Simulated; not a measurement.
# SrAl2S4 (Cccm): Sr_i (6-fold void), q = +2

One charge state (+2) of a self-interstitial in SrAl2S4 (Cccm), run in a cell of 56 host atoms with 1 Sr put in.

Method: plane-wave PAW DFT, PBEsol and LDA; relaxation and single points of a defect supercell at fixed charge in a uniform background.

This is a report of a sequence of runs, with most program output left out.

## (1) Starting point

The cell holds 57 atoms: 9 Sr, 16 Al and 32 S. Its edges and angles: a = 14.695 Å, b = 11.978 Å, c = 11.937 Å, α = 75.8°, β = 52.2°, γ = 52.0°. It derives from SrAl2S4 (space group Cccm). Nearest the centre at fractional (0.111, 0.111, 0.889): Sr57 at 0.00 Å, S30 at 2.94 Å, S27 at 2.94 Å, Sr3 at 2.97 Å, Sr2 at 2.97 Å, S46 at 3.04 Å, S45 at 3.04 Å, S44 at 3.21 Å. The cell carries charge +2.

Screening for the image-charge correction: ε∞ = (5.15, 4.65, 4.64), ε0 = (9.32, 8.46, 7.92), from a response run on this crystal (DFPT, PBEsol) at that run's own cell.

The cell's shortest repeat is 11.8 Å.

## (2) Relaxation, PBEsol

Each atom starts 0.05 Å or so off its site in a random direction: a symmetric start keeps its symmetry, and would miss off-centre moves and Jahn–Teller distortions. Forces are taken at one point at (¼, ¼, ¼). The cell holds 2 electrons fewer than the neutral one, with a uniform background that keeps it neutral on the whole.

The input, qp2.relax/input.yaml:

```yaml
crystal:
  lattice:
    - [0.0, 10.36681709, 10.41477452]
    - [5.91708563, 0.0, 10.41477452]
    - [5.91708563, 10.36681709, 0.0]
  atoms:
    - { symbol: Sr, position: [0.375, 0.875, 0.125] }
    - { symbol: Sr, position: [0.375, 0.875, 0.625] }
    - { symbol: Sr, position: [0.875, 0.375, 0.125] }
    - { symbol: Sr, position: [0.875, 0.375, 0.625] }
    - { symbol: Sr, position: [0.125, 0.625, 0.375] }
    - { symbol: Sr, position: [0.125, 0.625, 0.875] }
    - { symbol: Sr, position: [0.625, 0.125, 0.375] }
    - { symbol: Sr, position: [0.625, 0.125, 0.875] }
    - { symbol: Al, position: [0.11860939, 0.88139061, 0.11981368] }
    - { symbol: Al, position: [0.11860939, 0.88139061, 0.61981368] }
    - { symbol: Al, position: [0.61860939, 0.38139061, 0.11981368] }
    - { symbol: Al, position: [0.61860939, 0.38139061, 0.61981368] }
    - { symbol: Al, position: [0.38139061, 0.61860939, 0.38018632] }
    - { symbol: Al, position: [0.38139061, 0.61860939, 0.88018632] }
    - { symbol: Al, position: [0.88139061, 0.11860939, 0.38018632] }
    - { symbol: Al, position: [0.88139061, 0.11860939, 0.88018632] }
    - { symbol: Al, position: [0.36981368, 0.13018632, 0.36860939] }
    - { symbol: Al, position: [0.36981368, 0.13018632, 0.86860939] }
    - { symbol: Al, position: [0.86981368, 0.63018632, 0.36860939] }
    - { symbol: Al, position: [0.86981368, 0.63018632, 0.86860939] }
    - { symbol: Al, position: [0.13018632, 0.36981368, 0.13139061] }
    - { symbol: Al, position: [0.13018632, 0.36981368, 0.63139061] }
    - { symbol: Al, position: [0.63018632, 0.86981368, 0.13139061] }
    - { symbol: Al, position: [0.63018632, 0.86981368, 0.63139061] }
    - { symbol: S, position: [0.32363615, 0.67636385, 0.09106717] }
    - { symbol: S, position: [0.32363615, 0.67636385, 0.59106717] }
    - { symbol: S, position: [0.82363615, 0.17636385, 0.09106717] }
    - { symbol: S, position: [0.82363615, 0.17636385, 0.59106717] }
    - { symbol: S, position: [0.17636385, 0.82363615, 0.40893283] }
    - { symbol: S, position: [0.17636385, 0.82363615, 0.90893283] }
    - { symbol: S, position: [0.67636385, 0.32363615, 0.40893283] }
    - { symbol: S, position: [0.67636385, 0.32363615, 0.90893283] }
    - { symbol: S, position: [0.34106717, 0.15893283, 0.07363615] }
    - { symbol: S, position: [0.34106717, 0.15893283, 0.57363615] }
    - { symbol: S, position: [0.84106717, 0.65893283, 0.07363615] }
    - { symbol: S, position: [0.84106717, 0.65893283, 0.57363615] }
    - { symbol: S, position: [0.15893283, 0.34106717, 0.42636385] }
    - { symbol: S, position: [0.15893283, 0.34106717, 0.92636385] }
    - { symbol: S, position: [0.65893283, 0.84106717, 0.42636385] }
    - { symbol: S, position: [0.65893283, 0.84106717, 0.92636385] }
    - { symbol: S, position: [0.41743096, 0.91743096, 0.33256904] }
    - { symbol: S, position: [0.41743096, 0.91743096, 0.83256904] }
    - { symbol: S, position: [0.91743096, 0.41743096, 0.33256904] }
    - { symbol: S, position: [0.91743096, 0.41743096, 0.83256904] }
    - { symbol: S, position: [0.08256904, 0.08256904, 0.16743096] }
    - { symbol: S, position: [0.08256904, 0.08256904, 0.66743096] }
    - { symbol: S, position: [0.58256904, 0.58256904, 0.16743096] }
    - { symbol: S, position: [0.58256904, 0.58256904, 0.66743096] }
    - { symbol: S, position: [0.08256904, 0.58256904, 0.16743096] }
    - { symbol: S, position: [0.08256904, 0.58256904, 0.66743096] }
    - { symbol: S, position: [0.58256904, 0.08256904, 0.16743096] }
    - { symbol: S, position: [0.58256904, 0.08256904, 0.66743096] }
    - { symbol: S, position: [0.41743096, 0.41743096, 0.33256904] }
    - { symbol: S, position: [0.41743096, 0.41743096, 0.83256904] }
    - { symbol: S, position: [0.91743096, 0.91743096, 0.33256904] }
    - { symbol: S, position: [0.91743096, 0.91743096, 0.83256904] }
    - { symbol: Sr, position: [0.110877, 0.110877, 0.889123] }
  host:
    repeats: [1, 1, 1]
    atoms:
      - { symbol: Sr, position: [0.375, 0.875, 0.125] }
      - { symbol: Sr, position: [0.375, 0.875, 0.625] }
      # ... 54 more atoms of the perfect host
total_charge: 2
basis:
  ecutwfc: 420
  xc_grid: 2
hamiltonian:
  xc: pbesol
kpoints:
  mp_grid: { grid: [1, 1, 1], shift: [0.25, 0.25, 0.25] }
scf:
  occupations: { method: fixed }
  max_iter: 60
output:
  forces: true
  charged_corrections:
    epsilon: [5.15, 4.65, 4.64]
    static_epsilon: [9.32, 8.46, 7.92]
    defect_position: [0.110877, 0.110877, 0.889123]
relax:
  f_tol: 0.02
  max_steps: 80
  random_displacement: { amplitude: 0.05, seed: 4941 }
checkpoint:
  write: "../qp2.relax.run"
  compress: false
  write_wavefunctions: true
  write_every: 100000
```

Started as:

```sh
$ dft run input.yaml --threads 4 --pin off --max-ram 7536MiB --backend cpu --events-out ev --progress --plain --runs-dir out
```

Wall time 83 s (4 threads of Arm Neoverse V1, shared host); peak memory 1.9 GiB.

Relaxation path:

```
step  energy less that of the first step (eV)  largest force component (eV/Å)
   1                                   0.0000                          2.6651
   2                                  -1.4513                          1.4091
   3                                  -2.1722                          0.7500
   4                                  -2.3303                          0.0521
   5                                  -2.3303                          0.0521
   6                                  -2.3350                          0.0205
   7                                  -2.3344                          0.0366
   8                                  -2.3357                          0.0079
```

Relaxation step 7 was tried and not accepted.

The atoms that moved most (Å, from the sites as typed, ahead of the random displacement, the mean shift of all atoms taken out):

```
atom      dx      dy      dz  length
 Sr2  -0.573  -0.001  -0.007   0.573
 Sr3   0.572   0.000  -0.006   0.572
Sr57  -0.001  -0.001   0.290   0.290
 S38   0.017  -0.003  -0.121   0.122
 S34  -0.015   0.001  -0.118   0.119
 S30  -0.011  -0.004   0.108   0.108
 S27   0.009   0.003   0.107   0.107
 S45   0.004  -0.098  -0.015   0.099
```

The largest force component ends at 0.0079 eV/Å, within the tolerance of 0.02 eV/Å. The energy fell by 2.34 eV, counted from the randomly displaced start.

Neighbours of Sr57 at the end:

```
atom  distance (Å)
 S42         3.036
 S45         3.039
 S44         3.041
 S46         3.041
 S38         3.086
 S30         3.086
 S34         3.086
 S27         3.087
```

## (3) Single point on the relaxed structure

The relaxed structure is kept and the sampling changed to a 2×2×2 shifted mesh. This run also reports how far each state near the gap is spread.

The sampling is now a 2×2×2 shifted mesh.

The input, qp2.point/input.yaml:

```yaml
crystal:
  checkpoint: "../qp2.relax.run"
  host: checkpoint
total_charge: 2
basis:
  ecutwfc: 420
  xc_grid: 2
hamiltonian:
  xc: pbesol
kpoints:
  mp_grid: { grid: [2, 2, 2], shift: [0.5, 0.5, 0.5] }
scf:
  occupations: { method: fermi_dirac, width: 0.01 }
  max_iter: 60
output:
  forces: true
  eigenvalues: true
  charged_corrections:
    epsilon: [5.15, 4.65, 4.64]
    static_epsilon: [9.32, 8.46, 7.92]
    defect_position: [0.110877, 0.110877, 0.889123]
  eigenstates: { localisation: true }
  populations: true
  band_densities: [{ bands: [v1, v1] }, { bands: [c1, c1] }]
  write_density: true
  write_potential: true
  volumetric_format: npy
checkpoint:
  read: "../qp2.relax.run"
  write: "../qp2.point.run"
  compress: false
  write_wavefunctions: false
  write_every: 100000
```

The job ended after 91 s (4 threads; peak memory 4.9 GiB).

Under PBEsol at a 2×2×2 shifted mesh the largest force component on this structure is 0.03 eV/Å.

States next to the filling edge at the first k-point, on the run's own zero (eigenstates.tsv). The participation number counts the atoms that a state is spread over, of 57; bands count from 0.

```
spin  band  energy (eV)  occupation  participation  largest share on  share
both   158        4.330        2.00           20.7               S49   0.12
both   159        4.500        2.00           36.5               S53   0.05
both   160        4.553        2.00           35.1               S36   0.05
both   161        4.612        2.00           32.9               S50   0.05
both   162        4.629        2.00           34.3               S54   0.05
both   163        4.642        2.00           37.3               S29   0.04
both   164        8.063        0.00            9.4              Sr57   0.23
both   165        8.753        0.00           45.4               Sr7   0.05
both   166        8.828        0.00           47.3               Sr3   0.04
both   167        8.864        0.00           46.9               Sr3   0.04
both   168        8.894        0.00           49.9               Sr2   0.04
```

Under PBEsol at the first k-point of a 2×2×2 shifted mesh, the highest filled state is spread over 37 of 57 atoms, and the lowest empty one, 3.42 eV above it, is spread over 9 of 57 atoms.

Valence electrons by atom (Löwdin), nearest atoms first, with the excess over far atoms of the same element, which can also hold differences between inequivalent host sites (the log counts sites from 0):

```
atom  distance from the centre (Å)  electrons  excess
Sr57                          0.30      8.349   0.036
 S30                          2.85      6.591   0.040
 S27                          2.85      6.591   0.040
 S45                          2.95      6.591   0.040
 S46                          2.98      6.591   0.040
 S42                          3.13      6.591   0.040
 S44                          3.15      6.591   0.039
 S38                          3.33      6.592   0.041
```

Smooth density of the highest filled band in the ac plane at fractional y = 0.111, through the centre, with atoms of Sr and Al and S within 0.45 Å of it.

Ten even steps from '0' (0.00 × 1e-2 Å⁻³) to '9' (1.81 × 1e-2 Å⁻³), each cell a mean:
```
00000000000000111011000000000000000011000
00000000000000000000000000000000000000000
00000000000000000000000000000000000000000
00000000000000000000000000000000000000000
10000000000000000000000000000000000000011
22110000000000000011111110000000000000001
22221000000000000002332332000000110000001
24333200000011100001354144200001233200000
13576410000123552000135545310000269841000
00245420000122498310002333210000136994100
00001110000012138630000011100000012344210
00000000000001212431000000000000001211100
00000000000000111111000000000000000111000
00000000000000000000000000000000000000000
00000000000000000000000000000000000000000
00000000000000000000000000000000000000000
00000000000000000000000000000000000000001
22210000000000000001111100000000000000012
43453100000000000001221221000000000000013
65257310000011100000244232100000122100002
36645520000124542000026765200000135531000
02444321000135688410002465210000024663100
00011110000024547741000112100000001233200
00000000000002322442000000000000001111100
```
Columns run along a (14.7 Å), rows up along c (11.9 Å). Atoms in or near the plane, at fractional coordinates: Sr at (0.62, 0.37), Sr at (0.63, 0.87), Al at (0.88, 0.38), Al at (0.88, 0.88), Al at (0.37, 0.37), Al at (0.37, 0.87), S at (0.34, 0.07), S at (0.34, 0.58), S at (0.08, 0.16), S at (0.09, 0.67), S at (0.58, 0.17), S at (0.58, 0.67), Sr at (0.12, 0.87).

Smooth density of the lowest empty band in the ac plane at fractional y = 0.111, through the centre, with atoms of Sr and Al and S within 0.45 Å of it.

Values in units of 1e-2 Å⁻³, 13 rows by 16 columns, each cell a mean:
```
0.6 1.1 1.0 0.3 0.1 0.0 0.0 0.0 0.0 0.0 0.0 0.0 0.2 0.3 0.1 0.4
0.9 3.0 2.3 1.5 0.4 0.1 0.1 0.1 0.0 0.0 0.0 0.0 0.1 0.1 0.1 0.3
0.2 0.3 0.8 0.7 0.2 0.2 0.1 0.1 0.0 0.0 0.0 0.0 0.0 0.1 0.3 0.1
0.4 0.1 0.3 0.9 0.2 0.1 0.1 0.1 0.1 0.1 0.0 0.0 0.0 0.0 0.2 0.5
0.6 0.2 0.1 0.2 0.2 0.1 0.1 0.0 0.1 0.1 0.0 0.0 0.0 0.1 0.0 0.2
0.1 0.0 0.1 0.0 0.0 0.2 0.2 0.0 0.0 0.0 0.0 0.0 0.0 0.1 0.1 0.0
0.0 0.0 0.0 0.0 0.0 0.2 0.2 0.0 0.0 0.0 0.1 0.1 0.1 0.1 0.0 0.0
0.0 0.0 0.0 0.0 0.0 0.1 0.1 0.0 0.0 0.1 0.0 0.1 0.1 0.1 0.0 0.0
0.0 0.0 0.0 0.0 0.1 0.2 0.0 0.0 0.0 0.0 0.0 0.0 0.0 0.0 0.0 0.0
0.1 0.0 0.0 0.0 0.1 0.1 0.2 0.1 0.0 0.0 0.0 0.0 0.0 0.0 0.1 0.2
0.2 0.1 0.0 0.0 0.0 0.1 0.1 0.0 0.0 0.1 0.0 0.1 0.1 0.0 0.0 0.0
0.0 0.1 0.1 0.0 0.0 0.1 0.0 0.0 0.0 0.1 0.0 0.1 0.4 0.2 0.1 0.0
0.1 0.1 0.1 0.1 0.0 0.1 0.1 0.0 0.0 0.0 0.0 0.1 0.4 0.4 0.2 0.1
```
Columns run along a (14.7 Å), rows up along c (11.9 Å). Atoms in or near the plane, at fractional coordinates: Sr at (0.62, 0.37), Sr at (0.63, 0.87), Al at (0.88, 0.38), Al at (0.88, 0.88), Al at (0.37, 0.37), Al at (0.37, 0.87), S at (0.34, 0.07), S at (0.34, 0.58), S at (0.08, 0.16), S at (0.09, 0.67), S at (0.58, 0.17), S at (0.58, 0.67), Sr at (0.12, 0.87).

Electrostatic potential energy in the ac plane at fractional y = 0.111, through the centre, with atoms of Sr and Al and S within 0.45 Å of it. With pseudopotentials it is smooth inside the atoms' cores, unlike the true potential.

Ten even steps from '0' (-47 eV) to '9' (10 eV), each cell a mean:
```
98766789999988887889987667899999876788999
98610158999976667899987300368999866667899
98720003789986676689998500015899976786689
99862000489998677668999840001689997677678
99987411478999866667899986212689999876678
76789877788999998778777899877789999998888
52247999899999999998732479999999999999998
73223799999999999999842336999999999999999
97433589999875689999985323799999876789999
99876789999963236999999755799999974358999
99999999999986323699999999999999986435899
99999999999998744689998889999999998766899
99999999999987888899987667899999877788999
99999999999876667899987301378999866667899
99999999999986676689998400016899976786689
99999999999997677678999740001789997677678
99999999999999866668999986212689999876678
77899999999999988778777899877789999998888
42368999999999999998632469999899999999998
52335899999999999999842336999999999999999
85322699999986689999985324799999987899999
99754689999984336899999756899999986468999
99998899999997322689999999999999997546899
98889999999998743589998889999999988877899
```
Columns run along a (14.7 Å; values clipped at the 3rd and 97th percentile), rows up along c (11.9 Å). Atoms in or near the plane, at fractional coordinates: Sr at (0.62, 0.37), Sr at (0.63, 0.87), Al at (0.88, 0.38), Al at (0.88, 0.88), Al at (0.37, 0.37), Al at (0.37, 0.87), S at (0.34, 0.07), S at (0.34, 0.58), S at (0.08, 0.16), S at (0.09, 0.67), S at (0.58, 0.17), S at (0.58, 0.67), Sr at (0.12, 0.87).

## (4) Single point, LDA

LDA on the same structure is run to see how far the result rests on the functional, though not on the errors that semilocal functionals share; the sampling changes too, to one point at (¼, ¼, ¼), so differences hold both changes. This run also reports how far each state near the gap is spread.

The sampling is now one point at (¼, ¼, ¼).

The input, qp2.lda/input.yaml:

```yaml
crystal:
  checkpoint: "../qp2.relax.run"
  host: checkpoint
total_charge: 2
basis:
  ecutwfc: 420
  xc_grid: 2
hamiltonian:
  xc: lda
kpoints:
  mp_grid: { grid: [1, 1, 1], shift: [0.25, 0.25, 0.25] }
scf:
  occupations: { method: fermi_dirac, width: 0.01 }
  max_iter: 60
output:
  forces: true
  eigenvalues: true
  charged_corrections:
    epsilon: [5.15, 4.65, 4.64]
    static_epsilon: [9.32, 8.46, 7.92]
    defect_position: [0.110877, 0.110877, 0.889123]
  eigenstates: { localisation: true }
  populations: true
checkpoint:
  write: "../qp2.lda.run"
  compress: false
  write_wavefunctions: false
  write_every: 100000
```

Elapsed: 21 s, on 4 threads; peak memory 1.7 GiB.

Under LDA at one point at (¼, ¼, ¼) the largest force component on this structure is 0.14 eV/Å, so it isn't at rest in these settings.

Under LDA at one point at (¼, ¼, ¼), the highest filled state is spread over 36 of 57 atoms, and the lowest empty one, 3.29 eV above it, is spread over 9 of 57 atoms.

From the caveats of place-levels on the PBEsol run of this state at a 2×2×2 shifted mesh, each cut to its opening words:

- charge +2: it parts from the run at its places by a charge that spreads by about 3.8 Å along one vector (1.6 Å or more is wide), by its potential at epsilon [5.15, 4.65, [...]
- charge +2: its displacements don't fall off away from the defect: farther atoms stand 0.069 Å off the host's places

## (5) What came out

| Item | Value |
| --- | --- |
| charge | +2 |
| total moment | none, the run has no spin polarisation |
| energy gained in the first finished relaxation of this state as set up | 2.34 eV, from the start as set up |
| largest displacement from the places given at the start (PBEsol) | 0.57 Å |
| neighbours of Sr57 (PBEsol) | S 3.04, S 3.04, S 3.04, S 3.04, S 3.09, S 3.09, S 3.09, S 3.09 Å |
| highest filled state at the first k-point (PBEsol, 2×2×2 shifted mesh) | spread over 37 of 57 atoms |
| lowest empty state at the first k-point (PBEsol, 2×2×2 shifted mesh) | 3.42 eV above it, spread over 9 of 57 atoms |
| highest filled state at the first k-point (LDA, one point at (¼, ¼, ¼)) | spread over 36 of 57 atoms |
| lowest empty state at the first k-point (LDA, one point at (¼, ¼, ¼)) | 3.29 eV above it, spread over 9 of 57 atoms |

In words: At charge +2 the cell relaxes by 2.34 eV from its start (a figure that depends in part on that start) in its first finished relaxation; after the last one (PBEsol) atoms stand up to 0.57 Å from the places given at the start; at the first k-point (PBEsol, 2×2×2 shifted mesh) the highest filled state is spread over 37 of 57 atoms and the lowest empty one lies 3.42 eV above it. place-levels (PBEsol) holds charge +2 at 0 μB, and puts (+2/+1) at 2.71 eV above the valence top, with a gap of 3.80 eV. The energy fell by 2.336 eV from the randomly displaced start; against the sites as typed, Sr2 ends farthest off, by 0.57 Å, once the mean shift is taken out. Against a neutral run at the same places, place-levels reads the difference in charge as wide (3.84 Å where it is widest against the cell, wide from 1.60 Å); the carrier so read can be that of either run. Limits (PBEsol results): PBEsol makes the gap too small and tends to spread out bound carriers.

[Logs are printed without paths, hosts, clocks, repeated set-up lines and the standing remarks that a program may print on its own settings, such as how far it seeks lower states.]

[Hosts, paths, dates, database ids (printed as entryN), source tags and the programs' standing remarks are cut or masked in the printed files.]

[A defect's name tells the site on which it was built; relaxed atoms can leave that site.]

[For some hosts the program warned that the k-mesh of the response run may be too coarse for force constants and the static dielectric constant; such warnings are not shown here.]
